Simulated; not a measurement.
# CaO (Lime, Fm-3m): modes against biaxial strain in the (001) plane, part 2 of 2

Wanted: the shifts of the zone-centre modes of CaO (Lime, Fm-3m) with strain.

DFT LDA, scalar-relativistic, plane waves, PAW; PAW set soft_1.

So far, highest optical mode at the zone centre (no LO-TO term) (cm⁻¹): step 4 (modes at rest) 291; step 6 (strain 4 %) 347.

**8. Zone-centre modes of the member: biaxial strain of -4 % in the (001) plane (continued)**

Transverse modes. Infrared lines, with heights relative to the strongest:

```
position (cm⁻¹)  label  relative intensity
            196    A2u                  43
            395     Eu                 100
```

Without the LO-TO term the lowest optical mode is real, 196 cm⁻¹, and the highest lies at 395.0 cm⁻¹.

For the highest optical mode at the zone centre (no LO-TO term), step 4 gave 291 cm⁻¹; this run, with strain -4 %, gives 395 cm⁻¹ (+36 %).

**9. The series together**

The members are set side by side, also those not shown above.

Stress is positive in compression; energies are extrapolated to zero smearing, and E0 is that at rest; the axis is the normal of the plane; the edges not held and the atoms are relaxed in each cell. State of the crystal along the series:

```
strain (%)  in-plane stress (GPa)  free strain along [001] (%)  E - E0 (meV/atom)  gap on mesh (eV)  ε∞ along the axis  ε∞ across the axis, mean  ε0 along the axis  ε0 across the axis, mean  largest Born charge in size, a third of the trace (e)  top mode with the field, highest of q along x, y and z (cm⁻¹)
        -4                  15.41                        2.095              45.29             3.267              3.868                     3.961              27.72                     10.82                                                  2.408                                                          652.9
        -3                  10.78                        1.543              24.42             3.314              3.871                     3.939              21.82                     11.55                                                  2.398                                                          630.7
        -2                  6.715                        1.007              10.42              3.36              3.873                     3.917              18.49                     12.43                                                  2.389                                                          609.4
        -1                  3.135                       0.4919              2.538             3.405              3.878                     3.899              16.37                     13.52                                                  2.381                                                          588.9
         0              -0.002753                            0                  0             3.449              3.881                     3.881               14.9                      14.9                                                  2.375                                                          569.4
         1                 -2.744                      -0.4742              2.333             3.397              3.884                     3.865              13.81                     16.66                                                  2.369                                                          578.8
         2                 -5.132                      -0.9274              8.836             3.348              3.886                      3.85              12.97                     19.01                                                  2.364                                                          587.5
         3                 -7.204                       -1.361              19.09             3.301              3.888                     3.836              12.31                     22.26                                                  2.359                                                          595.6
         4                 -8.991                       -1.775              32.53             3.257              3.889                     3.824              11.78                     27.06                                                  2.355                                                          603.2
```

Without the LO-TO term; optical modes are counted from below at rest and tracked from member to member by their patterns, and modes that stay within 0.3 cm⁻¹ of each other stand once; labels, where given, are those at rest; the edges not held and the atoms are relaxed in each cell. Optical modes along the series:

```
strain (%)  optical mode 1 T1u, doublet (cm⁻¹)  optical mode 2 T1u, singlet (cm⁻¹)
        -4                                 395                               195.7
        -3                               368.3                               226.1
        -2                                 342                               251.1
        -1                               316.2                               272.3
         0                               290.7                               290.7
         1                               265.3                                 307
         2                               239.9                               321.5
         3                               214.2                               334.7
         4                               187.9                               346.6
```

Value and slope at zero strain of a cubic (a lower polynomial where under five rows exist) through the rows within 2 % of rest. Slopes at rest:

```
                       mode  frequency (cm⁻¹)  shift per percent of strain (cm⁻¹)  shift per GPa of compressive stress (cm⁻¹)
optical mode 1 T1u, doublet             290.7                              -25.43                                        8.67
optical mode 2 T1u, singlet             290.7                               17.24                                       -5.88
```

**10. Outcome**

```json
{"members": "9", "highest optical mode at the zone centre (no LO-TO term), at rest": "290.7 cm⁻¹", "biaxial modulus in the (001) plane": "293 GPa", "optical mode 1 T1u, doublet, shift per percent": "-25.43 cm⁻¹", "optical mode 2 T1u, singlet, shift per percent": "17.24 cm⁻¹"}
```

**Reading.** The stress changes by 2.93 GPa for each percent, a biaxial modulus of 293 GPa in the (001) plane. For each percent the free edge responds with -0.48 %. The strain lowers the symmetry: the level at 290.7 cm⁻¹ splits, into 395.0 and 195.7 cm⁻¹ at -4 %. The fastest shift in the table of slopes is -25.4 cm⁻¹ for each percent (optical mode 1 T1u, doublet), or 8.7 cm⁻¹ for each GPa of compressive stress. For small strain, the measured shift of a line that Raman or infrared light can see, divided by its slope, estimates the stress, if the state of stress is of this kind. For infrared-active modes these slopes hold for the transverse lines; longitudinal ones carry the field and shift otherwise. These are harmonic frequencies at zero temperature: anharmonic shifts, linewidths and thermal expansion are left out. The PAW files were made for PBE; the program adapts parts of them to the functional of the run, but their partial waves stay those of PBE, an approximation that was not tested in this session. Only the zone centre was solved, so an instability at another wavevector cannot show here.

Measured cost of this study's runs, whether or not they are used above (LDA, CaO, 2 atoms, k-mesh 8×8×8, cutoff 420 eV), all on 4 threads of Intel Xeon at 2.50GHz (Skylake/Cascade Lake), shared host:

| run | runs | wall time |
| --- | --- | --- |
| cell relaxation | 6 | 5.5 to 9.7 s each |
| DFPT phonons | 7 | 24 to 40 s each |

[Logs are printed without paths, hosts, clocks, repeated set-up lines and the standing remarks that a program may print on its own settings, such as how far it seeks lower states.]

[Hosts, paths, dates, database ids (printed as entryN), source tags and the programs' standing remarks are cut or masked in the printed files.]
